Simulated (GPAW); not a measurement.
# Cu3N (Pm-3m): dielectric function

Aim: the dielectric function of Cu3N (Pm-3m), with and without local fields.

Program: GPAW 26.7.0. Level of theory: PBE and many-body steps on it, plane waves. Results are calculated unless marked as measured.

This is a report of a sequence of runs, with most program output left out.

The database entry behind the starting cell differs from later determinations by our own check (0.1 to 0.3 % short, probably kX units), so it need not match the best structure at ambient conditions.

## 1. Starting point

The structure is cubic, space group Pm-3m (No. 221). The conventional cell has a = 3.807 Å, b = 3.807 Å, c = 3.807 Å, α = 90.00°, β = 90.00°, γ = 90.00°. Nearest to Cu lie 2 N at 1.90 Å. Nearest to N lie 6 Cu at 1.90 Å. Farther neighbours and most contacts between anions are not listed.

Structure file:

```xyz
4
Lattice="3.8070 0.0000 0.0000 0.0000 3.8070 0.0000 0.0000 0.0000 3.8070" Properties=species:S:1:pos:R:3 pbc="T T T"
Cu    1.9035    0.0000    0.0000
Cu    0.0000    1.9035    0.0000
Cu    0.0000    0.0000    1.9035
N     0.0000    0.0000    0.0000
```

The cell and positions come from the Crystallography Open Database and are kept as given unless a step says otherwise.

## 2. Empty states on the mesh, 8×8×8 mesh, 73 bands

This step: GPAW 26.7.0; DFT, PBE, plane waves, PAW.

The sums over transitions need many empty states on a uniform mesh; this step solves for them.

run.py reads:

```python
import json
import numpy as np
from gpaw.mpi import world
from gpaw import GPAW

calc = GPAW('gs.gpw').fixed_density(kpts={'size': (8, 8, 8), 'gamma': True},
    nbands=85,
    convergence={'bands': 73},
    txt='nscf.txt')
calc.write('full.gpw', mode='all')
res = {}
kpts = calc.get_ibz_k_points()
res['kpts'] = kpts
res['eigenvalues'] = [calc.get_eigenvalues(kpt=k) for k in range(len(kpts))]
res['n_electrons'] = calc.get_number_of_electrons()

if world.rank == 0:
    with open('result.json', 'w') as f:
        json.dump(res, f, default=lambda x: x.tolist())
```

Launch:

```
$ mpirun -n 4 gpaw python run.py
```

Wall time 23 s (4 MPI ranks of Intel Xeon Platinum 8559C (Emerald Rapids), shared host); peak memory 0.87 GiB.

This step gave:

```yaml
gap: 0.1697 eV
k_of_the_valence_top: 0.5, 0.5, 0.5
k_of_the_conduction_bottom: 0.5, 0.5, 0
least_direct_gap: 0.7034 eV
k_points_computed: 35
lowest_point_of_the_top_converged_band_above_the_valence_top: 48.81 eV
```

On this mesh the gap is 0.170 eV.

## 3. RPA response

The response function is computed on a frequency grid, with local fields up to the given cutoff.

This step: linear response, RPA, on PBE, plane waves, PAW.

run.py reads:

```python
import json
import numpy as np
from gpaw.mpi import world
from gpaw.response.df import DielectricFunction

df = DielectricFunction('full.gpw',
    ecut=50,
    nbands=73,
    eta=0.2,
    frequencies={'type': 'nonlinear', 'domega0': 0.05, 'omega2': 10.0},
    intraband=False,
    txt='df.txt')
res = {'optical': {}, 'eels': []}
for d in 'x':
    y0, y = df.get_dielectric_function(direction=d, xc='RPA', filename=None)
    res['optical'][d] = [y0.real, y0.imag, y.real, y.imag]
res['w'] = df.get_frequencies()
for q_c in [[0.125, 0, 0], [0.25, 0, 0], [0.5, 0, 0], [0.75, 0, 0], [1.25, 0, 0]]:
    res['eels'].append(df.get_eels_spectrum(q_c=q_c, xc='RPA', filename=None))

if world.rank == 0:
    with open('result.json', 'w') as f:
        json.dump(res, f, default=lambda x: x.tolist())
```

Launch:

```
$ mpirun -n 4 gpaw python run.py
```

Wall time 27 s (4 MPI ranks); peak memory 1.2 GiB.

This step gave:

```
ε at zero frequency           : 16.45
the same without local fields : 17.39
```

The static value is 16.45.

The ε₂ has structure finer than the step of the table below, so its rows give means over 2 eV, whole bins alone (the curve runs from 0 to 39.8 eV). Peaks (eV: height): xx, no local fields 1.2: 16.9, 2.6: 10.4, 3.6: 9.44; xx, local fields 1.2: 15.9, 2.6: 9.77, 3.6: 8.95.

RPA, broadening 0.2 eV. Table of ε₂ by photon energy; means over each step:

| photon energy (eV) | xx, no local fields | xx, local fields |
| --- | --- | --- |
| 2 | 10.3 | 9.67 |
| 4 | 6.55 | 6.21 |
| 6 | 4.29 | 4.18 |
| 8 | 3.15 | 2.99 |
| 10 | 2.57 | 2.37 |
| 12 | 1.53 | 1.31 |
| 14 | 1.09 | 0.921 |
| 16 | 0.643 | 0.567 |
| 18 | 0.534 | 0.450 |
| 20 | 0.606 | 0.499 |
| 22 | 0.658 | 0.593 |
| 24 | 0.528 | 0.494 |
| 26 | 0.379 | 0.369 |
| 28 | 0.285 | 0.333 |
| 30 | 0.246 | 0.279 |
| 32 | 0.242 | 0.271 |
| 34 | 0.212 | 0.243 |
| 36 | 0.192 | 0.216 |
| 38 | 0.166 | 0.195 |

Optical limit, local fields. The loss function, xx by energy loss; read off at these points:

| energy loss (eV) | loss function, xx |
| --- | --- |
| 0 | 0 |
| 2 | 0.0762 |
| 4 | 0.166 |
| 6 | 0.216 |
| 8 | 0.350 |
| 10 | 0.420 |
| 12 | 0.809 |
| 14 | 1.11 |
| 16 | 1.55 |
| 18 | 0.852 |
| 20 | 0.607 |
| 22 | 0.669 |
| 24 | 0.921 |
| 26 | 0.691 |
| 28 | 0.615 |
| 30 | 0.509 |
| 32 | 0.456 |
| 34 | 0.427 |
| 36 | 0.372 |
| 38 | 0.328 |

The -Im 1/eps(q) has structure finer than the step of the table below, so its rows give means over 2 eV, whole bins alone (the curve runs from 0 to 39.8 eV). Peaks (eV: height): q = 0.206 1/A 16.2: 1.39, 24.0: 0.900; q = 0.413 1/A 15.0: 1.18, 24.2: 0.882; q = 0.825 1/A 15.0: 0.965, 24.4: 0.781; q = 1.238 1/A 15.8: 0.664, 25.0: 0.655; q = 2.063 1/A 11.4: 0.242, 16.0: 0.238, 33.2: 0.442.

RPA, local fields; q along the first reciprocal vector. Table of -Im 1/eps(q) by energy loss; means over each step:

| energy loss (eV) | q = 0.206 1/A | q = 0.413 1/A | q = 0.825 1/A | q = 1.238 1/A | q = 2.063 1/A |
| --- | --- | --- | --- | --- | --- |
| 2 | 0.0561 | 0.0350 | 0.0149 | 0.00987 | 0.00616 |
| 4 | 0.149 | 0.139 | 0.0870 | 0.0669 | 0.0425 |
| 6 | 0.211 | 0.214 | 0.198 | 0.152 | 0.0947 |
| 8 | 0.297 | 0.278 | 0.224 | 0.202 | 0.141 |
| 10 | 0.396 | 0.386 | 0.338 | 0.271 | 0.162 |
| 12 | 0.669 | 0.645 | 0.567 | 0.404 | 0.211 |
| 14 | 0.936 | 0.862 | 0.681 | 0.477 | 0.187 |
| 16 | 1.23 | 1.09 | 0.788 | 0.578 | 0.215 |
| 18 | 0.754 | 0.722 | 0.547 | 0.417 | 0.195 |
| 20 | 0.596 | 0.613 | 0.598 | 0.478 | 0.265 |
| 22 | 0.679 | 0.678 | 0.634 | 0.552 | 0.308 |
| 24 | 0.834 | 0.819 | 0.760 | 0.607 | 0.349 |
| 26 | 0.730 | 0.726 | 0.695 | 0.590 | 0.340 |
| 28 | 0.651 | 0.638 | 0.619 | 0.595 | 0.365 |
| 30 | 0.567 | 0.562 | 0.540 | 0.518 | 0.361 |
| 32 | 0.523 | 0.525 | 0.510 | 0.501 | 0.406 |
| 34 | 0.518 | 0.524 | 0.517 | 0.493 | 0.413 |
| 36 | 0.478 | 0.480 | 0.472 | 0.454 | 0.373 |
| 38 | 0.429 | 0.441 | 0.436 | 0.420 | 0.372 |

## 4. ALDA response

This step: linear response, ALDA, on PBE, plane waves, PAW.

Edit run.py of step 3 so:

```diff
@@ -14,7 +14,7 @@
 for d in 'x':
-    y0, y = df.get_dielectric_function(direction=d, xc='RPA', filename=None)
+    y0, y = df.get_dielectric_function(direction=d, xc='ALDA', filename=None)
     res['optical'][d] = [y0.real, y0.imag, y.real, y.imag]
 res['w'] = df.get_frequencies()
-for q_c in [[0.125, 0, 0], [0.25, 0, 0], [0.5, 0, 0], [0.75, 0, 0], [1.25, 0, 0]]:
-    res['eels'].append(df.get_eels_spectrum(q_c=q_c, xc='RPA', filename=None))
+for q_c in [[0.5, 0, 0]]:
+    res['eels'].append(df.get_eels_spectrum(q_c=q_c, xc='ALDA', filename=None))
```

Launch:

```
$ mpirun -n 4 gpaw python run.py
```

Run time: 13 s. Hardware: 4 MPI ranks; peak memory 1.3 GiB.

Numbers from this step:

```yaml
eps_at_zero_frequency: 16.62
the_same_without_local_fields: 17.39
```

The static value is 16.62.

## 5. RPA response, local-field cutoff (8×8×8 mesh, 73 bands, screening to 100 eV, broadening 0.2 eV)

This step: linear response, RPA, on PBE, plane waves, PAW.

Edit run.py of step 4 so:

```diff
@@ -6,3 +6,3 @@
 df = DielectricFunction('full.gpw',
-    ecut=50,
+    ecut=100,
     nbands=73,
@@ -14,3 +14,3 @@
 for d in 'x':
-    y0, y = df.get_dielectric_function(direction=d, xc='ALDA', filename=None)
+    y0, y = df.get_dielectric_function(direction=d, xc='RPA', filename=None)
     res['optical'][d] = [y0.real, y0.imag, y.real, y.imag]
@@ -18,3 +18,3 @@
 for q_c in [[0.5, 0, 0]]:
-    res['eels'].append(df.get_eels_spectrum(q_c=q_c, xc='ALDA', filename=None))
+    res['eels'].append(df.get_eels_spectrum(q_c=q_c, xc='RPA', filename=None))
```

Launch:

```
$ mpirun -n 4 gpaw python run.py
```

It took 13 s on 4 MPI ranks; peak memory 1.7 GiB.

This step gave:

```yaml
eps_at_zero_frequency: 16.39
the_same_without_local_fields: 17.39
```

The static value is 16.39.

## 6. RPA response, fewer bands (8×8×8 mesh, 21 bands, screening to 50 eV, broadening 0.2 eV)

Edit run.py of step 5 so:

```diff
@@ -6,4 +6,4 @@
 df = DielectricFunction('full.gpw',
-    ecut=100,
-    nbands=73,
+    ecut=50,
+    nbands=21,
     eta=0.2,
@@ -17,3 +17,3 @@
 res['w'] = df.get_frequencies()
-for q_c in [[0.5, 0, 0]]:
+for q_c in []:
     res['eels'].append(df.get_eels_spectrum(q_c=q_c, xc='RPA', filename=None))
```

Launch:

```
$ mpirun -n 4 gpaw python run.py
```

It took 4.6 s on 4 MPI ranks; peak memory 1.1 GiB.

This step gave:

| Item | Value |
| --- | --- |
| ε at zero frequency | 13.72 |
| the same without local fields | 14.37 |

## 7. RPA response, scissors (8×8×8 mesh, 73 bands, screening to 50 eV, broadening 0.2 eV)

Edit run.py of step 6 so:

```diff
@@ -7,3 +7,3 @@
     ecut=50,
-    nbands=21,
+    nbands=73,
     eta=0.2,
@@ -11,2 +11,3 @@
     intraband=False,
+    eshift=1.5,
     txt='df.txt')
```

Launch:

```
$ mpirun -n 4 gpaw python run.py
```

Wall time 7.7 s (4 MPI ranks); peak memory 1.1 GiB; 30 s of CPU time.

This step gave:

```
ε at zero frequency           : 9.806
the same without local fields : 10.29
```

The static value is 9.81.

The ε₂ has structure finer than the step of the table below, so its rows give means over 1 eV, whole bins alone (the curve runs from 0 to 39.8 eV). Peaks (eV: height): xx, no local fields 2.8: 18.6, 4.0: 10.9, 5.0: 9.38; xx, local fields 2.8: 17.7, 4.0: 10.1, 5.0: 8.83.

RPA, broadening 0.2 eV. ε₂ against photon energy; means over each step:

| photon energy (eV) | xx, no local fields | xx, local fields |
| --- | --- | --- |
| 1 | 0.452 | 0.429 |
| 2 | 4.59 | 4.34 |
| 3 | 12.1 | 11.5 |
| 4 | 8.65 | 8.10 |
| 5 | 8.07 | 7.68 |
| 6 | 5.11 | 4.90 |
| 7 | 4.53 | 4.38 |
| 8 | 4.10 | 4.06 |
| 9 | 3.20 | 3.10 |
| 10 | 3.14 | 2.94 |
| 11 | 2.94 | 2.71 |
| 12 | 2.21 | 2.06 |
| 13 | 1.48 | 1.32 |
| 14 | 1.58 | 1.33 |
| 15 | 1.21 | 1.04 |
| 16 | 0.981 | 0.818 |
| 17 | 0.770 | 0.676 |
| 18 | 0.522 | 0.476 |
| 19 | 0.525 | 0.445 |
| 20 | 0.547 | 0.467 |
| 21 | 0.561 | 0.464 |
| 22 | 0.655 | 0.546 |
| 23 | 0.649 | 0.581 |
| 24 | 0.671 | 0.618 |
| 25 | 0.569 | 0.549 |
| 26 | 0.489 | 0.451 |
| 27 | 0.395 | 0.384 |
| 28 | 0.363 | 0.364 |
| 29 | 0.303 | 0.359 |
| 30 | 0.268 | 0.319 |
| 31 | 0.258 | 0.298 |
| 32 | 0.235 | 0.268 |
| 33 | 0.248 | 0.270 |
| 34 | 0.238 | 0.279 |
| 35 | 0.221 | 0.259 |
| 36 | 0.204 | 0.233 |
| 37 | 0.201 | 0.225 |
| 38 | 0.183 | 0.211 |
| 39 | 0.169 | 0.197 |

## 8. RPA response, more bands than the file holds (8×8×8 mesh, 219 bands, screening to 30 eV, broadening 0.2 eV)

Edit run.py of step 7 so:

```diff
@@ -6,4 +6,4 @@
 df = DielectricFunction('full.gpw',
-    ecut=50,
-    nbands=73,
+    ecut=30,
+    nbands=219,
     eta=0.2,
@@ -11,3 +11,2 @@
     intraband=False,
-    eshift=1.5,
     txt='df.txt')
```

Launch:

```
$ mpirun -n 4 gpaw python run.py
```

The job ended after 13 s (4 MPI ranks; peak memory 0.61 GiB).

The run stopped with an error after 13 s.

The fault put into this input: more bands than the file holds.

## 9. The runs together

Times are wall times on 4 MPI ranks of Intel Xeon Platinum 8559C (Emerald Rapids), shared host, good to a factor of about two.

| run | ε(0) | without local fields | time |
| --- | --- | --- | --- |
| RPA response | 16.45 | 17.39 | 27 s |
| ALDA response | 16.62 | 17.39 | 13 s |
| RPA response, local-field cutoff (8×8×8 mesh, 73 bands, screening to 100 eV, broadening 0.2 eV) | 16.39 | 17.39 | 13 s |
| RPA response, fewer bands (8×8×8 mesh, 21 bands, screening to 50 eV, broadening 0.2 eV) | 13.72 | 14.37 | 4.6 s |
| RPA response, scissors (8×8×8 mesh, 73 bands, screening to 50 eV, broadening 0.2 eV) | 9.81 | 10.29 | 7.7 s |

## 10. Outcome

```json
{"RPA response": "ε(0) 16.45", "ALDA response": "ε(0) 16.62", "RPA response, local-field cutoff (8×8×8 mesh, 73 bands, screening to 100 eV, broadening 0.2 eV)": "ε(0) 16.39", "RPA response, fewer bands (8×8×8 mesh, 21 bands, screening to 50 eV, broadening 0.2 eV)": "ε(0) 13.72", "RPA response, scissors (8×8×8 mesh, 73 bands, screening to 50 eV, broadening 0.2 eV)": "ε(0) 9.81"}
```

In words: In the optical limit the electronic ε(0) is 16.45, against 17.39 without local fields. ALDA response: ε(0) = 16.62. RPA response, local-field cutoff (8×8×8 mesh, 73 bands, screening to 100 eV, broadening 0.2 eV): ε(0) = 16.39. RPA response, fewer bands (8×8×8 mesh, 21 bands, screening to 50 eV, broadening 0.2 eV): ε(0) = 13.72. RPA response, scissors (8×8×8 mesh, 73 bands, screening to 50 eV, broadening 0.2 eV): ε(0) = 9.81. ε(0) converges slowly with a Γ-centred mesh, and this one is not shown settled. Unless a shift is named, the levels are those of the density functional, and only a kernel with a long-range part can bind an exciton.

[Paths, hosts, dates, memory and timing lines, banners, echoed tables and standing remarks are left out of the program output.]

[Logs are printed without paths, hosts, clocks, repeated set-up lines and the standing remarks that a program may print on its own settings, such as how far it seeks lower states.]

[Runs of the session that timed out or met a known fault of the program may be left out.]

[Hosts, paths, dates, database ids (printed as entryN), source tags and the programs' standing remarks are cut or masked in the printed files.]
